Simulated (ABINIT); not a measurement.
**Mo (Im-3m): electron-phonon coupling**

Aim: phonons of metallic Mo (Im-3m) and how strongly they couple to the electrons.

Main program and level: ABINIT 10.8.3; DFT LDA, scalar-relativistic, plane waves, PseudoDojo norm-conserving pseudopotentials.

**1. The starting structure**

It takes space group Im-3m (No. 229, cubic). Conventional cell: a = 3.147 Å, b = 3.147 Å, c = 3.147 Å, α = 90.00°, β = 90.00°, γ = 90.00°. Nearest to Mo lie 8 Mo at 2.73 Å.

**2. A first look**

A first run with smearing and empty bands tells whether the crystal has a gap, which decides between fixed occupations and smearing later on.

The input, probe.abi:

```
# ground state
tolvrs 1.0d-08
prtden 1
prtwf 1

# basis, mesh and filling
ecut 36.0
ngkpt 8 8 8
nshiftk 1
shiftk 0.0 0.0 0.0
istwfk *1
occopt 7
tsmear 0.005
nband 13
nstep 100
diemac 9.0
prtebands 0
prtgsr 0

# cell and atoms
acell 5.149947249 5.149947249 5.149947249
rprim 
    -0.5773502692 0.5773502692 0.5773502692
    0.5773502692 -0.5773502692 0.5773502692
    0.5773502692 0.5773502692 -0.5773502692
ntypat 1
znucl 42
natom 1
typat 1
xred 
    0.0 0.0 0.0
pp_dirpath "./pseudo"
pseudos "Mo.upf"
```

Command:

```
$ OMP_NUM_THREADS=1 mpirun -n 8 abinit probe.abi > probe.log
```

Numbers of over 12 decimals in the logs are rounded to 6 here.

probe.abo, the main output file:

```text
[banners, grids, parts of the stress and lines that vanish by symmetry left out]
- input  file    -> probe.abi
- output file    -> probe.abo
- root for input  files -> probei
[...]
Symmetries : space group Im -3 m (#229); Bravais cI (body-center cubic)
[...]
mpw =        1094          nfft =       27000          nkpt =          29
[...]
== DATASET  1 ==================================================================
[...]
cutoff_energies: {ecut:  36.0, pawecutdg:  -1.0, }
[...]
ETOT  1  -70.325594781509    -7.033E+01 1.202E-01 1.110E+02
 ETOT  2  -70.361269554431    -3.567E-02 8.872E-03 3.345E+01
 ETOT  3  -70.368909449209    -7.640E-03 4.349E-03 6.108E-03
 ETOT  4  -70.368913248030    -3.799E-06 9.158E-04 9.961E-05
 ETOT  5  -70.368913270699    -2.267E-08 5.883E-04 4.429E-07
 ETOT  6  -70.368913270801    -1.020E-10 1.436E-04 5.201E-10
 At SCF step    6       vres2   =  5.20E-10 < tolvrs=  1.00E-08 =>converged.
[...]
sigma(1 1)=  3.05543709E-04  sigma(3 2)=  0.00000000E+00
  sigma(2 2)=  3.05543709E-04  sigma(3 1)=  0.00000000E+00
  sigma(3 3)=  3.05543709E-04  sigma(2 1)=  0.00000000E+00
[...]
convergence: {deltae: -1.020E-10, res2:  5.201E-10, residm:  1.436E-04, diffor: null, }
etotal    :  -7.03689133E+01
[...]
sigma(1 1)=  3.05543709E-04  sigma(3 2)=  0.00000000E+00
  sigma(2 2)=  3.05543709E-04  sigma(3 1)=  0.00000000E+00
  sigma(3 3)=  3.05543709E-04  sigma(2 1)=  0.00000000E+00
[...]
- sigma(1 1)=  8.98940629E+00  sigma(3 2)=  0.00000000E+00
- sigma(2 2)=  8.98940629E+00  sigma(3 1)=  0.00000000E+00
- sigma(3 3)=  8.98940629E+00  sigma(2 1)=  0.00000000E+00
[...]
fcart     -0.0000000000E+00 -0.0000000000E+00 -0.0000000000E+00
           strten      3.0554370950E-04  3.0554370950E-04  3.0554370950E-04
================================================================================

[key lines of the parts left out:]
pressure_GPa:  -8.9894E+00
```

Run time: 2.7 s. Hardware: 8 MPI ranks of Intel Xeon 6975P-C (Granite Rapids), shared host.

Read from the output:

```
volume per atom   : 15.58 Å³
pressure          : -8.989 GPa
gap on the k-mesh : 0 eV
```

No gap opens on this mesh, so smearing is kept; the printed pressure holds the stress of the finite basis too.

**3. Relaxing the cell and atoms**

The harmonic expansion needs vanishing forces, and a free crystal bears no stress, so cell and atoms are brought to rest. Stress is more sensitive to the basis than forces are: the last 3 Ha under the cutoff are smoothed with ecutsm, and the cutoff is raised above that of the later runs.

The input, relax.abi:

```
# relaxation
ionmov 2
optcell 2
dilatmx 1.08
ntime 40
tolmxf 1.0d-05
tolvrs 1.0d-14
prtwf 0
prtden 0
chksymtnons 0

# basis, mesh and filling
ecut 44.0
ecutsm 3.0
ngkpt 12 12 12
nshiftk 1
shiftk 0.0 0.0 0.0
istwfk *1
occopt 7
tsmear 0.01
nband 13
nstep 100
diemac 1000000.0
prtebands 0
prtgsr 0

# cell and atoms
acell 5.149947249 5.149947249 5.149947249
rprim 
    -0.5773502692 0.5773502692 0.5773502692
    0.5773502692 -0.5773502692 0.5773502692
    0.5773502692 0.5773502692 -0.5773502692
ntypat 1
znucl 42
natom 1
typat 1
xred 
    0.0 0.0 0.0
pp_dirpath "./pseudo"
pseudos "Mo.upf"
```

Command:

```
$ OMP_NUM_THREADS=1 mpirun -n 8 abinit relax.abi > relax.log
```

relax.abo, the main output file:

```text
[banners, grids, parts of the stress and lines that vanish by symmetry left out]
- input  file    -> relax.abi
- output file    -> relax.abo
- root for input  files -> relaxi
[...]
Symmetries : space group Im -3 m (#229); Bravais cI (body-center cubic)
[...]
mpw =        1878          nfft =       46656          nkpt =          72
[...]
== DATASET  1 ==================================================================
[...]
cutoff_energies: {ecut:  44.0, pawecutdg:  -1.0, }
[...]
ETOT  1  -70.325101657578    -7.033E+01 1.960E-01 1.827E+02
 ETOT  2  -70.365582110061    -4.048E-02 2.854E-02 3.796E+01
 ETOT  3  -70.370542727743    -4.961E-03 5.186E-03 9.281E-03
 ETOT  4  -70.370544899264    -2.172E-06 2.911E-03 1.389E-04
 ETOT  5  -70.370544915113    -1.585E-08 1.869E-03 5.432E-07
[...]
At SCF step    8       vres2   =  2.45E-15 < tolvrs=  1.00E-14 =>converged.
[...]
sigma(1 1)=  3.04304058E-04  sigma(3 2)=  0.00000000E+00
  sigma(2 2)=  3.04304058E-04  sigma(3 1)=  0.00000000E+00
  sigma(3 3)=  3.04304058E-04  sigma(2 1)=  0.00000000E+00
[...]
convergence: {deltae:  5.969E-13, res2:  2.451E-15, residm:  4.897E-04, diffor: null, }
etotal    :  -7.03705449E+01
[...]
ETOT  1  -70.368422069073    -7.037E+01 1.278E+00 2.213E+01
[...]
At SCF step    8       vres2   =  3.93E-16 < tolvrs=  1.00E-14 =>converged.
[...]
sigma(1 1)=  4.98584374E-05  sigma(3 2)=  0.00000000E+00
  sigma(2 2)=  4.98584374E-05  sigma(3 1)=  0.00000000E+00
  sigma(3 3)=  4.98584374E-05  sigma(2 1)=  0.00000000E+00
[...]
convergence: {deltae:  6.679E-13, res2:  3.933E-16, residm:  1.526E-03, diffor: null, }
etotal    :  -7.03710591E+01
[...]
ETOT  1  -70.370979957927    -7.037E+01 1.933E-03 7.844E-01
[...]
At SCF step    7       vres2   =  1.39E-15 < tolvrs=  1.00E-14 =>converged.
[...]
sigma(1 1)= -2.14034846E-06  sigma(3 2)=  0.00000000E+00
  sigma(2 2)= -2.14034846E-06  sigma(3 1)=  0.00000000E+00
  sigma(3 3)= -2.14034846E-06  sigma(2 1)=  0.00000000E+00
[...]
convergence: {deltae: -2.117E-12, res2:  1.390E-15, residm:  2.242E-08, diffor: null, }
etotal    :  -7.03710719E+01
[...]
ETOT  1  -70.371071756087    -7.037E+01 4.402E-08 1.314E-03
[...]
ETOT  5  -70.371071909634     2.117E-12 2.059E-08 2.026E-12
 ETOT  6  -70.371071909637    -3.411E-12 1.253E-08 3.427E-15
 At SCF step    6       vres2   =  3.43E-15 < tolvrs=  1.00E-14 =>converged.
[...]
sigma(1 1)=  1.35752465E-08  sigma(3 2)=  0.00000000E+00
  sigma(2 2)=  1.35752465E-08  sigma(3 1)=  0.00000000E+00
  sigma(3 3)=  1.35752465E-08  sigma(2 1)=  0.00000000E+00
[...]
convergence: {deltae: -3.411E-12, res2:  3.427E-15, residm:  1.253E-08, diffor: null, }
etotal    :  -7.03710719E+01
[...]
At Broyd/MD step   4, gradients are converged :
[...]
sigma(1 1)=  1.35752465E-08  sigma(3 2)=  0.00000000E+00
  sigma(2 2)=  1.35752465E-08  sigma(3 1)=  0.00000000E+00
  sigma(3 3)=  1.35752465E-08  sigma(2 1)=  0.00000000E+00
[...]
- sigma(1 1)=  3.99397540E-04  sigma(3 2)=  0.00000000E+00
- sigma(2 2)=  3.99397540E-04  sigma(3 1)=  0.00000000E+00
- sigma(3 3)=  3.99397540E-04  sigma(2 1)=  0.00000000E+00
[...]
fcart     -0.0000000000E+00 -0.0000000000E+00 -0.0000000000E+00
           strten      1.3575246451E-08  1.3575246455E-08  1.3575246465E-08
================================================================================

[key lines of the parts left out:]
pressure_GPa:  -3.9940E-04
Total energy (etotal) [Ha]= -7.03710719096370E+01
```

Elapsed: 18 s, on 8 MPI ranks.

Step by step:

```csv
step,energy less that of the first step (eV),largest force (eV/Å),volume (Å³)
1,0.0000,0.0000,15.58
2,-0.0140,0.0000,15.16
3,-0.0143,0.0000,15.08
4,-0.0143,0.0000,15.08
```

```csv
"conventional cell, symmetrised",before,after,change
a (Å),3.147,3.113,-1.1 %
b (Å),3.147,3.113,-1.1 %
c (Å),3.147,3.113,-1.1 %
volume (Å³/atom),15.58,15.08,-3.2 %
```

Final coordinates:

```xyz
1
Lattice="-1.5564 1.5564 1.5564 1.5564 -1.5564 1.5564 1.5564 1.5564 -1.5564" Properties=species:S:1:pos:R:3 pbc="T T T"
Mo    0.0000    0.0000    0.0000
```

Read from the output:

| Property | Result |
| --- | --- |
| volume per atom | 15.08 Å³ |
| pressure | -3.99e-4 GPa |

The volume changes by -3.2 % in this run and stands -3.2 % from the first cell.

**4. Self-consistent run for the response**

First-order wavefunctions inherit every error of the ground state, hence the very tight tolvrs. Smearing stays on, as the first look found no gap above 0.3 eV.

The input, gs.abi:

```
# ground state
tolvrs 1.0d-16
prtden 1
prtwf 1

# basis, mesh and filling
ecut 36.0
ngkpt 12 12 12
nshiftk 1
shiftk 0.0 0.0 0.0
istwfk *1
occopt 7
tsmear 0.01
nband 13
nstep 100
diemac 1000000.0
prtebands 0
prtgsr 0

# cell and atoms
acell 5.094382828 5.094382828 5.094382828
rprim 
    -0.5773502692 0.5773502692 0.5773502692
    0.5773502692 -0.5773502692 0.5773502692
    0.5773502692 0.5773502692 -0.5773502692
ntypat 1
znucl 42
natom 1
typat 1
xred 
    0.0 0.0 0.0
pp_dirpath "./pseudo"
pseudos "Mo.upf"
```

Command:

```
$ OMP_NUM_THREADS=1 mpirun -n 8 abinit gs.abi > gs.log
```

gs.abo, the main output file:

```text
[banners, grids, parts of the stress and lines that vanish by symmetry left out]
- input  file    -> gs.abi
- output file    -> gs.abo
- root for input  files -> gsi
[...]
Symmetries : space group Im -3 m (#229); Bravais cI (body-center cubic)
[...]
mpw =        1088          nfft =       27000          nkpt =          72
[...]
== DATASET  1 ==================================================================
[...]
cutoff_energies: {ecut:  36.0, pawecutdg:  -1.0, }
[...]
ETOT  1  -70.327822403356    -7.033E+01 2.577E-01 1.022E+02
 ETOT  2  -70.366239648806    -3.842E-02 1.134E-02 2.132E+01
 ETOT  3  -70.370931349935    -4.692E-03 2.347E-03 1.446E-03
 ETOT  4  -70.370932381213    -1.031E-06 1.537E-03 7.122E-05
 ETOT  5  -70.370932394759    -1.355E-08 3.951E-04 2.247E-07
 ETOT  6  -70.370932394808    -4.921E-11 8.726E-04 1.293E-10
 ETOT  7  -70.370932394807     1.151E-12 1.998E-04 4.828E-13
 ETOT  8  -70.370932394808    -9.948E-13 1.184E-03 1.210E-15
 ETOT  9  -70.370932394808    -2.132E-13 2.058E-04 2.428E-19
 At SCF step    9       vres2   =  2.43E-19 < tolvrs=  1.00E-16 =>converged.
[...]
sigma(1 1)=  2.06469557E-05  sigma(3 2)=  0.00000000E+00
  sigma(2 2)=  2.06469557E-05  sigma(3 1)=  0.00000000E+00
  sigma(3 3)=  2.06469557E-05  sigma(2 1)=  0.00000000E+00
[...]
convergence: {deltae: -2.132E-13, res2:  2.428E-19, residm:  2.058E-04, diffor: null, }
etotal    :  -7.03709324E+01
[...]
sigma(1 1)=  2.06469557E-05  sigma(3 2)=  0.00000000E+00
  sigma(2 2)=  2.06469557E-05  sigma(3 1)=  0.00000000E+00
  sigma(3 3)=  2.06469557E-05  sigma(2 1)=  0.00000000E+00
[...]
- sigma(1 1)=  6.07454410E-01  sigma(3 2)=  0.00000000E+00
- sigma(2 2)=  6.07454410E-01  sigma(3 1)=  0.00000000E+00
- sigma(3 3)=  6.07454410E-01  sigma(2 1)=  0.00000000E+00
[...]
fcart     -0.0000000000E+00 -0.0000000000E+00 -0.0000000000E+00
           strten      2.0646955734E-05  2.0646955734E-05  2.0646955734E-05
================================================================================

[key lines of the parts left out:]
pressure_GPa:  -6.0745E-01
```

The job ended after 4.8 s (8 MPI ranks; 35 s of CPU time).

Numbers from this step:

```yaml
pressure: -0.6075 GPa
```

The cell stands at -0.61 GPa: the relaxation ran with a smoothed and higher cutoff, and the difference is a stress of the finite basis.

(Part 1 of 5 ends here.)

[Host names and launcher messages were left out of these logs when they were recorded.]

[Logs are printed without paths, hosts, clocks, repeated set-up lines and the standing remarks that a program may print on its own settings, such as how far it seeks lower states.]

[Hosts, paths, dates, database ids (printed as entryN), source tags and the programs' standing remarks are cut or masked in the printed files.]
